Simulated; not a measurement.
# C_N (−1) in a 72-atom cell of AlN (P6_3mc)

One charge state (−1) of a substitutional impurity in AlN (P6_3mc), run in a cell of 72 host atoms with 1 N taken out and 1 C put in.

Main program and level: unnamed code; plane-wave PAW DFT, r2SCAN and PBEsol; relaxation and single points of a defect supercell at fixed charge in a uniform background.

This is a report of a sequence of runs, with most program output left out.

### 1. The structure

The cell holds 72 atoms: 36 Al, 35 N and 1 C. Its edges and angles: a = 9.320 Å, b = 9.320 Å, c = 9.957 Å, α = 90.0°, β = 90.0°, γ = 120.0°. It derives from AlN (space group P6_3mc). Nearest the centre at fractional (0.556, 0.444, 0.440): C35 at 0.00 Å, Al26 at 1.89 Å, Al58 at 1.89 Å, Al34 at 1.89 Å, Al33 at 1.90 Å, N32 at 3.07 Å, N28 at 3.07 Å, N64 at 3.07 Å. The cell carries charge −1.

As a file:

Known beforehand: the electronic dielectric constant, (4.48, 4.48, 4.71), and the static one, (8.13, 8.13, 9.66), from a response run on this crystal (DFPT, PBEsol) at that run's own cell.

The cell's shortest repeat is 9.3 Å.

### 2. Relaxing the atoms, r2SCAN

Random displacements of about 0.05 Å break the site symmetry at the start, so that the relaxation can reach a distorted minimum if there is one. Forces are taken at one point at (¼, ¼, ¼). The cell holds 1 electron more than the neutral one, with a uniform background that keeps it neutral on the whole.

Contents of qm1.relax/input.yaml:

```yaml
crystal:
  lattice:
    - [9.32008818, 9.0e-08, 0.0]
    - [-4.66004417, 8.07143309, 0.0]
    - [0.0, 0.0, 9.95712071]
  atoms:
    - { symbol: Al, position: [0.22222222, 0.11111111, 0.24960226] }
    - { symbol: Al, position: [0.11111111, 0.22222222, 0.49960226] }
    - { symbol: "N", position: [0.22222222, 0.11111111, 0.44039774] }
    - { symbol: "N", position: [0.11111111, 0.22222222, 0.19039774] }
    - { symbol: Al, position: [0.22222222, 0.11111111, 0.74960226] }
    - { symbol: Al, position: [0.11111111, 0.22222222, 0.99960226] }
    - { symbol: "N", position: [0.22222222, 0.11111111, 0.94039774] }
    - { symbol: "N", position: [0.11111111, 0.22222222, 0.69039774] }
    - { symbol: Al, position: [0.22222222, 0.44444444, 0.24960226] }
    - { symbol: Al, position: [0.11111111, 0.55555556, 0.49960226] }
    - { symbol: "N", position: [0.22222222, 0.44444444, 0.44039774] }
    - { symbol: "N", position: [0.11111111, 0.55555556, 0.19039774] }
    - { symbol: Al, position: [0.22222222, 0.44444444, 0.74960226] }
    - { symbol: Al, position: [0.11111111, 0.55555556, 0.99960226] }
    - { symbol: "N", position: [0.22222222, 0.44444444, 0.94039774] }
    - { symbol: "N", position: [0.11111111, 0.55555556, 0.69039774] }
    - { symbol: Al, position: [0.22222222, 0.77777778, 0.24960226] }
    - { symbol: Al, position: [0.11111111, 0.88888889, 0.49960226] }
    - { symbol: "N", position: [0.22222222, 0.77777778, 0.44039774] }
    - { symbol: "N", position: [0.11111111, 0.88888889, 0.19039774] }
    - { symbol: Al, position: [0.22222222, 0.77777778, 0.74960226] }
    - { symbol: Al, position: [0.11111111, 0.88888889, 0.99960226] }
    - { symbol: "N", position: [0.22222222, 0.77777778, 0.94039774] }
    - { symbol: "N", position: [0.11111111, 0.88888889, 0.69039774] }
    - { symbol: Al, position: [0.55555556, 0.11111111, 0.24960226] }
    - { symbol: Al, position: [0.44444444, 0.22222222, 0.49960226] }
    - { symbol: "N", position: [0.55555556, 0.11111111, 0.44039774] }
    - { symbol: "N", position: [0.44444444, 0.22222222, 0.19039774] }
    - { symbol: Al, position: [0.55555556, 0.11111111, 0.74960226] }
    - { symbol: Al, position: [0.44444444, 0.22222222, 0.99960226] }
    - { symbol: "N", position: [0.55555556, 0.11111111, 0.94039774] }
    - { symbol: "N", position: [0.44444444, 0.22222222, 0.69039774] }
    - { symbol: Al, position: [0.55555556, 0.44444444, 0.24960226] }
    - { symbol: Al, position: [0.44444444, 0.55555556, 0.49960226] }
    - { symbol: C, position: [0.55555556, 0.44444444, 0.44039774] }
    - { symbol: "N", position: [0.44444444, 0.55555556, 0.19039774] }
    - { symbol: Al, position: [0.55555556, 0.44444444, 0.74960226] }
    - { symbol: Al, position: [0.44444444, 0.55555556, 0.99960226] }
    - { symbol: "N", position: [0.55555556, 0.44444444, 0.94039774] }
    - { symbol: "N", position: [0.44444444, 0.55555556, 0.69039774] }
    - { symbol: Al, position: [0.55555556, 0.77777778, 0.24960226] }
    - { symbol: Al, position: [0.44444444, 0.88888889, 0.49960226] }
    - { symbol: "N", position: [0.55555556, 0.77777778, 0.44039774] }
    - { symbol: "N", position: [0.44444444, 0.88888889, 0.19039774] }
    - { symbol: Al, position: [0.55555556, 0.77777778, 0.74960226] }
    - { symbol: Al, position: [0.44444444, 0.88888889, 0.99960226] }
    - { symbol: "N", position: [0.55555556, 0.77777778, 0.94039774] }
    - { symbol: "N", position: [0.44444444, 0.88888889, 0.69039774] }
    - { symbol: Al, position: [0.88888889, 0.11111111, 0.24960226] }
    - { symbol: Al, position: [0.77777778, 0.22222222, 0.49960226] }
    - { symbol: "N", position: [0.88888889, 0.11111111, 0.44039774] }
    - { symbol: "N", position: [0.77777778, 0.22222222, 0.19039774] }
    - { symbol: Al, position: [0.88888889, 0.11111111, 0.74960226] }
    - { symbol: Al, position: [0.77777778, 0.22222222, 0.99960226] }
    - { symbol: "N", position: [0.88888889, 0.11111111, 0.94039774] }
    - { symbol: "N", position: [0.77777778, 0.22222222, 0.69039774] }
    - { symbol: Al, position: [0.88888889, 0.44444444, 0.24960226] }
    - { symbol: Al, position: [0.77777778, 0.55555556, 0.49960226] }
    - { symbol: "N", position: [0.88888889, 0.44444444, 0.44039774] }
    - { symbol: "N", position: [0.77777778, 0.55555556, 0.19039774] }
    - { symbol: Al, position: [0.88888889, 0.44444444, 0.74960226] }
    - { symbol: Al, position: [0.77777778, 0.55555556, 0.99960226] }
    - { symbol: "N", position: [0.88888889, 0.44444444, 0.94039774] }
    - { symbol: "N", position: [0.77777778, 0.55555556, 0.69039774] }
    - { symbol: Al, position: [0.88888889, 0.77777778, 0.24960226] }
    - { symbol: Al, position: [0.77777778, 0.88888889, 0.49960226] }
    - { symbol: "N", position: [0.88888889, 0.77777778, 0.44039774] }
    - { symbol: "N", position: [0.77777778, 0.88888889, 0.19039774] }
    - { symbol: Al, position: [0.88888889, 0.77777778, 0.74960226] }
    - { symbol: Al, position: [0.77777778, 0.88888889, 0.99960226] }
    - { symbol: "N", position: [0.88888889, 0.77777778, 0.94039774] }
    - { symbol: "N", position: [0.77777778, 0.88888889, 0.69039774] }
  host:
    repeats: [3, 3, 2]
    atoms:
      - { symbol: Al, position: [0.66666667, 0.33333333, 0.49920451] }
      - { symbol: Al, position: [0.33333333, 0.66666667, 0.99920451] }
      - { symbol: "N", position: [0.66666667, 0.33333333, 0.88079549] }
      - { symbol: "N", position: [0.33333333, 0.66666667, 0.38079549] }
total_charge: -1
basis:
  ecutwfc: 500
  xc_grid: 2
hamiltonian:
  xc: r2scan
kpoints:
  mp_grid: { grid: [1, 1, 1], shift: [0.25, 0.25, 0.25] }
scf:
  occupations: { method: fixed }
  max_iter: 100
output:
  forces: true
  charged_corrections:
    epsilon: [4.48, 4.48, 4.71]
    static_epsilon: [8.13, 8.13, 9.66]
    defect_position: [0.555556, 0.444444, 0.440398]
relax:
  f_tol: 0.02
  max_steps: 80
  random_displacement: { amplitude: 0.05, seed: 5746 }
checkpoint:
  write: "../qm1.relax.run"
  compress: false
  write_wavefunctions: true
  write_every: 100000
```

The run is started by

```console
> dft run input.yaml --threads 4 --pin off --max-ram 7536MiB --backend cpu --events-out ev --progress --plain --runs-dir out
```

Elapsed: 91 s, on 4 threads of Arm Neoverse V1, shared host; peak memory 1.6 GiB.

Step by step:

| step | energy less that of the first step (eV) | largest force component (eV/Å) |
| --- | --- | --- |
| 1 | 0.0000 | 1.9843 |
| 2 | -1.6222 | 0.8918 |
| 3 | -2.2558 | 0.0543 |
| 4 | -2.2557 | 0.0444 |
| 5 | -2.2559 | 0.0540 |
| 6 | -2.2557 | 0.0444 |
| 7 | -2.2572 | 0.0110 |

Relaxation steps 4, 6 were tried and not accepted.

The atoms that moved most (Å, from the sites as typed, ahead of the random displacement, the mean shift of all atoms taken out):

| atom | dx | dy | dz | length |
| --- | --- | --- | --- | --- |
| Al37 | 0.000 | 0.000 | -0.066 | 0.066 |
| N64 | 0.030 | 0.015 | 0.028 | 0.044 |
| N32 | 0.004 | -0.033 | 0.028 | 0.044 |
| N28 | 0.002 | -0.014 | -0.040 | 0.043 |
| N60 | 0.013 | 0.004 | -0.040 | 0.042 |
| N40 | -0.026 | 0.014 | 0.029 | 0.041 |
| N36 | -0.009 | 0.005 | -0.039 | 0.040 |
| N39 | -0.003 | 0.002 | -0.037 | 0.037 |

The largest force component ends at 0.0110 eV/Å, within the tolerance of 0.02 eV/Å. The energy fell by 2.26 eV, counted from the randomly displaced start.

Neighbours of C35 at the end:

| atom | distance (Å) |
| --- | --- |
| Al34 | 1.881 |
| Al26 | 1.884 |
| Al58 | 1.884 |
| Al33 | 1.905 |
| Al37 | 2.991 |
| N40 | 3.089 |
| N32 | 3.094 |
| N64 | 3.094 |
| N36 | 3.122 |
| N60 | 3.127 |
| N28 | 3.128 |
| N3 | 3.129 |
| N43 | 3.130 |
| N67 | 3.130 |
| N11 | 3.131 |
| N59 | 3.131 |

### 3. Single point

The relaxed structure is kept and the sampling changed to a 2×2×2 shifted mesh. This run also reports how far each state near the gap is spread.

The sampling is now a 2×2×2 shifted mesh.

Contents of qm1.point/input.yaml:

```yaml
crystal:
  checkpoint: "../qm1.relax.run"
  host: checkpoint
total_charge: -1
basis:
  ecutwfc: 500
  xc_grid: 2
hamiltonian:
  xc: r2scan
kpoints:
  mp_grid: { grid: [2, 2, 2], shift: [0.5, 0.5, 0.5] }
scf:
  occupations: { method: fermi_dirac, width: 0.01 }
  max_iter: 100
output:
  forces: true
  eigenvalues: true
  charged_corrections:
    epsilon: [4.48, 4.48, 4.71]
    static_epsilon: [8.13, 8.13, 9.66]
    defect_position: [0.555556, 0.444444, 0.440398]
  eigenstates: { localisation: true }
  populations: true
  band_densities: [{ bands: [v1, v1] }, { bands: [c1, c1] }]
  write_density: true
  write_potential: true
  volumetric_format: npy
  elf: true
checkpoint:
  read: "../qm1.relax.run"
  write: "../qm1.point.run"
  compress: false
  write_wavefunctions: false
  write_every: 100000
```

Wall time 76 s (4 threads); peak memory 3.9 GiB; 5 min of CPU time.

Under r2SCAN at a 2×2×2 shifted mesh the largest force component on this structure is 0.06 eV/Å.

States next to the filling edge at the first k-point, on the run's own zero (eigenstates.tsv). The participation number counts the atoms that a state is spread over, of 72; bands count from 0.

| spin | band | energy (eV) | occupation | participation | largest share on | share |
| --- | --- | --- | --- | --- | --- | --- |
| both | 138 | 6.472 | 2.00 | 28.7 | N39 | 0.12 |
| both | 139 | 6.506 | 2.00 | 38.1 | N12 | 0.04 |
| both | 140 | 6.601 | 2.00 | 42.4 | N67 | 0.04 |
| both | 141 | 7.496 | 2.00 | 4.2 | C35 | 0.47 |
| both | 142 | 7.647 | 2.00 | 4.4 | C35 | 0.45 |
| both | 143 | 7.696 | 2.00 | 4.6 | C35 | 0.44 |
| both | 144 | 12.839 | 0.00 | 68.0 | Al53 | 0.02 |
| both | 145 | 12.856 | 0.00 | 68.2 | Al30 | 0.02 |
| both | 146 | 13.070 | 0.00 | 66.9 | N4 | 0.02 |
| both | 147 | 13.109 | 0.00 | 66.8 | Al6 | 0.02 |
| both | 148 | 13.150 | 0.00 | 65.9 | Al41 | 0.03 |

Under r2SCAN at the first k-point of a 2×2×2 shifted mesh, the highest filled state is spread over 5 of 72 atoms, and the lowest empty one, 5.14 eV above it, is spread over 68 of 72 atoms.

Valence electrons by atom (Löwdin), nearest atoms first, with the excess over far atoms of the same element, which can also hold differences between inequivalent host sites (the log counts sites from 0):

| atom | distance from the centre (Å) | electrons | excess |
| --- | --- | --- | --- |
| C35 | 0.03 | 5.342 | - |
| Al33 | 1.88 | 1.918 | 0.062 |
| Al26 | 1.89 | 1.915 | 0.059 |
| Al58 | 1.89 | 1.915 | 0.059 |
| Al34 | 1.89 | 1.915 | 0.059 |
| Al37 | 3.02 | 1.848 | -0.008 |
| N36 | 3.10 | 6.085 | -0.003 |
| N60 | 3.11 | 6.085 | -0.003 |

Smooth density of the highest filled band in the ac plane at fractional y = 0.444, through the centre, with atoms of Al and N and C within 0.45 Å of it.

Values in Å⁻³, 13 rows by 16 columns, each cell a mean:
```
0.00 0.00 0.00 0.00 0.00 0.00 0.00 0.00 0.00 0.00 0.00 0.00 0.00 0.00 0.01 0.00
0.00 0.00 0.00 0.00 0.00 0.00 0.00 0.00 0.00 0.00 0.00 0.00 0.00 0.00 0.00 0.00
0.00 0.00 0.00 0.00 0.00 0.00 0.00 0.00 0.00 0.00 0.00 0.00 0.00 0.00 0.00 0.00
0.00 0.00 0.00 0.00 0.00 0.00 0.00 0.00 0.00 0.00 0.00 0.00 0.00 0.00 0.00 0.00
0.00 0.00 0.00 0.00 0.00 0.00 0.00 0.00 0.00 0.00 0.00 0.00 0.00 0.00 0.00 0.00
0.00 0.00 0.00 0.00 0.00 0.00 0.00 0.02 0.05 0.05 0.02 0.00 0.00 0.00 0.00 0.00
0.00 0.00 0.00 0.00 0.01 0.00 0.01 0.05 0.20 0.25 0.07 0.02 0.00 0.00 0.00 0.00
0.00 0.00 0.01 0.01 0.01 0.00 0.01 0.05 0.24 0.26 0.06 0.01 0.00 0.01 0.01 0.01
0.00 0.00 0.00 0.00 0.00 0.00 0.00 0.03 0.11 0.12 0.04 0.00 0.00 0.00 0.00 0.00
0.00 0.00 0.00 0.00 0.00 0.00 0.00 0.00 0.01 0.01 0.00 0.00 0.00 0.00 0.00 0.00
0.00 0.00 0.00 0.00 0.00 0.00 0.00 0.00 0.00 0.00 0.00 0.00 0.00 0.00 0.00 0.00
0.00 0.00 0.00 0.00 0.00 0.00 0.00 0.00 0.00 0.00 0.00 0.00 0.00 0.00 0.00 0.00
0.00 0.00 0.00 0.00 0.00 0.00 0.00 0.00 0.00 0.00 0.00 0.00 0.00 0.00 0.00 0.00
```
Columns run along a (9.3 Å), rows up along c (10.0 Å). Atoms in or near the plane, at fractional coordinates: Al at (0.22, 0.25), N at (0.22, 0.44), Al at (0.22, 0.75), N at (0.22, 0.94), Al at (0.56, 0.25), C at (0.56, 0.44), Al at (0.56, 0.74), N at (0.56, 0.94), Al at (0.89, 0.25), N at (0.89, 0.44), Al at (0.89, 0.75), N at (0.89, 0.94).

Smooth density of the lowest empty band in the ac plane at fractional y = 0.444, through the centre, with atoms of Al and N and C within 0.45 Å of it.

Values in units of 1e-2 Å⁻³, 13 rows by 16 columns, each cell a mean:
```
0.1 0.2 0.4 1.6 0.9 0.2 0.2 0.2 1.6 1.6 0.2 0.2 0.1 0.6 2.2 0.7
0.3 0.3 0.2 0.5 0.3 0.2 0.3 0.1 0.4 0.4 0.2 0.3 0.2 0.2 0.5 0.2
0.6 0.5 0.3 0.1 0.1 0.2 0.3 0.3 0.1 0.1 0.2 0.2 0.2 0.2 0.1 0.4
0.2 0.2 0.2 0.1 0.1 0.1 0.1 0.2 0.1 0.1 0.1 0.1 0.1 0.1 0.1 0.2
0.1 0.1 0.1 0.3 0.3 0.1 0.1 0.1 0.1 0.1 0.1 0.0 0.1 0.4 0.5 0.3
0.4 0.3 0.2 0.1 0.1 0.2 0.2 0.1 0.1 0.0 0.1 0.1 0.2 0.2 0.2 0.3
0.2 0.2 0.2 0.7 0.4 0.1 0.1 0.1 0.2 0.3 0.1 0.1 0.1 0.3 0.9 0.3
0.0 0.1 0.3 1.1 0.7 0.1 0.1 0.1 0.3 0.4 0.1 0.1 0.1 0.4 1.3 0.5
0.3 0.3 0.2 0.1 0.1 0.2 0.2 0.1 0.1 0.1 0.1 0.1 0.2 0.2 0.1 0.2
0.3 0.3 0.2 0.1 0.1 0.2 0.2 0.2 0.1 0.0 0.1 0.1 0.2 0.1 0.1 0.3
0.1 0.1 0.1 0.2 0.2 0.1 0.0 0.1 0.2 0.2 0.1 0.0 0.1 0.2 0.3 0.2
0.5 0.4 0.2 0.2 0.2 0.2 0.3 0.3 0.3 0.3 0.2 0.2 0.2 0.3 0.4 0.5
0.6 0.6 0.2 0.2 0.1 0.3 0.5 0.3 0.2 0.2 0.2 0.3 0.3 0.2 0.2 0.2
```
Columns run along a (9.3 Å), rows up along c (10.0 Å). Atoms in or near the plane, at fractional coordinates: Al at (0.22, 0.25), N at (0.22, 0.44), Al at (0.22, 0.75), N at (0.22, 0.94), Al at (0.56, 0.25), C at (0.56, 0.44), Al at (0.56, 0.74), N at (0.56, 0.94), Al at (0.89, 0.25), N at (0.89, 0.44), Al at (0.89, 0.75), N at (0.89, 0.94).

Electrostatic potential energy in the ac plane at fractional y = 0.444, through the centre, with atoms of Al and N and C within 0.45 Å of it. With pseudopotentials it is smooth inside the atoms' cores, unlike the true potential.

Values in eV, 13 rows by 16 columns, each cell a mean:
```
  4   4  -5 -37 -21   5   2   3 -29 -32   2   3   5 -17 -38  -8
 10  10   6 -12  -2   9  10   9  -7 -10   8  10   9   0 -13   4
  8   8  -3  -3  -5   5  10   3  -4  -4   1   9   6  -5  -3  -4
  7   8  -4  -2  -5   4   9   0  -3  -2  -2   9   5  -5  -1  -5
 10  10   7   2   4   9  10   8   2   1   7  10  10   5   1   6
  6   5   9  10  10   7   5   9  10  10   9   5   7  10  10   9
  1   0   1 -19  -6   4   0   5 -13 -16   5   0   3  -4 -20  -1
  8   8  -2 -31 -15   9   9   7 -22 -25   6   9   9 -11 -32  -5
  9  10   4  -3   0   8  10   7  -1  -1   7  10   9   1  -4   3
  7   8  -5   1  -4   2   9  -1  -1   0  -2   9   4  -5   2  -6
  9   9   1  -5  -3   7  10   5  -4  -4   4   9   7  -2  -5   0
  9   9   9   8   9   9   9  10   9   9  10   9   9   9   8   9
  2   1   7   4   7   4   0   6   7   6   7   0   3   7   4   7
```
Columns run along a (9.3 Å; values clipped at the 3rd and 97th percentile), rows up along c (10.0 Å). Atoms in or near the plane, at fractional coordinates: Al at (0.22, 0.25), N at (0.22, 0.44), Al at (0.22, 0.75), N at (0.22, 0.94), Al at (0.56, 0.25), C at (0.56, 0.44), Al at (0.56, 0.74), N at (0.56, 0.94), Al at (0.89, 0.25), N at (0.89, 0.44), Al at (0.89, 0.75), N at (0.89, 0.94).

### 4. Single point, PBEsol

PBEsol on the same structure is run to see how far the result rests on the functional, though not on the errors that semilocal functionals share; the sampling changes too, to one point at (¼, ¼, ¼), so differences hold both changes.

The sampling is now one point at (¼, ¼, ¼).

Contents of qm1.pbesol/input.yaml:

```yaml
crystal:
  checkpoint: "../qm1.relax.run"
  host: checkpoint
total_charge: -1
basis:
  ecutwfc: 420
  xc_grid: 2
hamiltonian:
  xc: pbesol
kpoints:
  mp_grid: { grid: [1, 1, 1], shift: [0.25, 0.25, 0.25] }
scf:
  occupations: { method: fermi_dirac, width: 0.01 }
  max_iter: 100
output:
  forces: true
  eigenvalues: true
  charged_corrections:
    epsilon: [4.48, 4.48, 4.71]
    static_epsilon: [8.13, 8.13, 9.66]
    defect_position: [0.555556, 0.444444, 0.440398]
checkpoint:
  write: "../qm1.pbesol.run"
  compress: false
  write_wavefunctions: false
  write_every: 100000
```

Run time: 10 s. Hardware: 4 threads; peak memory 1.2 GiB; 38 s of CPU time.

Under PBEsol at one point at (¼, ¼, ¼) the largest force component on this structure is 0.05 eV/Å. Filled and empty levels lie 4.48 eV apart, against 5.16 eV under r2SCAN at the same k-points.

From the caveats of place-levels on the r2SCAN run of this state at a 2×2×2 shifted mesh, each cut to its opening words:

- charge −1: it parts from the run at its places by a charge that spreads by about 1.9 Å along one vector (1.7 Å or more is wide), by its potential at epsilon [4.48, 4.48, [...]

### 5. Results

* charge: −1
* total moment: none, the run has no spin polarisation
* energy gained in the first finished relaxation of this state as set up: 2.26 eV, from the randomly displaced start
* largest displacement from the ideal sites (r2SCAN): 0.07 Å
* neighbours of C35 (r2SCAN): Al 1.88, Al 1.88, Al 1.88, Al 1.90, Al 2.99, N 3.09, N 3.09, N 3.09, N 3.12, N 3.13, N 3.13, N 3.13, N 3.13, N 3.13 Å
* move of C35 off its site: 0.02 Å
* highest filled state at the first k-point: spread over 5 of 72 atoms
* lowest empty state at the first k-point: 5.14 eV above it, spread over 68 of 72 atoms

At charge −1 the cell relaxes by 2.26 eV from its start (a figure that depends in part on that start) in its first finished relaxation; after the last one (r2SCAN) atoms stand up to 0.07 Å from the ideal sites; at the first k-point the highest filled state is spread over 5 of 72 atoms and the lowest empty one lies 5.14 eV above it. place-levels (r2SCAN) holds charge −1 at 0 μB, and puts (0/−1) at 1.22 eV above the valence top, with a gap of 4.88 eV. The energy fell by 2.257 eV from the randomly displaced start; against the sites as typed, Al37 ends farthest off, by 0.07 Å, once the mean shift is taken out. Against a neutral run at the same places, place-levels reads the difference in charge as wide (1.88 Å where it is widest against the cell, wide from 1.72 Å); the carrier so read can be that of either run. What this leaves open: r2SCAN makes the gap too small and tends to spread out bound carriers.

[Logs are printed without paths, hosts, clocks, repeated set-up lines and the standing remarks that a program may print on its own settings, such as how far it seeks lower states.]

[Hosts, paths, dates, database ids (printed as entryN), source tags and the programs' standing remarks are cut or masked in the printed files.]

[A defect's name tells the site on which it was built; relaxed atoms can leave that site.]

[For some hosts the program warned that the k-mesh of the response run may be too coarse for force constants and the static dielectric constant; such warnings are not shown here.]
